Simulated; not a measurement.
# Direct or indirect: TlCl (Pm-3m)

```cif
data_structure
_symmetry_space_group_name_H-M 'Pm-3m'
_symmetry_Int_Tables_number 221
_cell_length_a 3.8340
_cell_length_b 3.8340
_cell_length_c 3.8340
_cell_angle_alpha 90.000
_cell_angle_beta 90.000
_cell_angle_gamma 90.000
_cell_volume 56.36
loop_
_atom_site_label
_atom_site_type_symbol
_atom_site_symmetry_multiplicity
_atom_site_Wyckoff_symbol
_atom_site_fract_x
_atom_site_fract_y
_atom_site_fract_z
_atom_site_occupancy
Tl1 Tl 1 a 0.00000 0.00000 0.00000 1
Cl1 Cl 1 b 0.50000 0.50000 0.50000 1
```

Method: PBE, independent particles, without spin-orbit coupling, line width 0.1 eV (Gaussian). The band structure gives a fundamental gap of 2.07 eV. The spectrum of vertical transitions near the edge:

```csv
E (eV),"Im ε, E ∥ xyz"
1.62,0.00
1.74,0.00
1.86,0.00
1.98,0.03
2.10,0.26
2.22,0.58
2.34,0.75
2.46,0.86
2.58,0.94
2.70,1.02
2.82,1.09
2.94,1.17
3.06,1.27
3.18,1.57
3.30,2.10
```

(1) Is the gap direct or indirect, and about where do vertical transitions set in?

Results:

(1) Direct: the band path has its least direct gap at the fundamental one, 2.07 eV, and the curves rise from there. Lines are broadened by 0.1 eV, which spreads the edge.

What the underlying runs cost (PBE, TlCl, 2 atoms, k-mesh 6×6×6, cutoff 420 eV), all on 4 threads of Intel Xeon Platinum 8488C (Sapphire Rapids), shared host:

| run | dense mesh | wall time |
| --- | --- | --- |
| SCF and bands | – | 0.59 s |
| SCF and optical response | 10×10×10 | 5.5 s |

[Logs are printed without paths, hosts, clocks, repeated set-up lines and the standing remarks that a program may print on its own settings, such as how far it seeks lower states.]
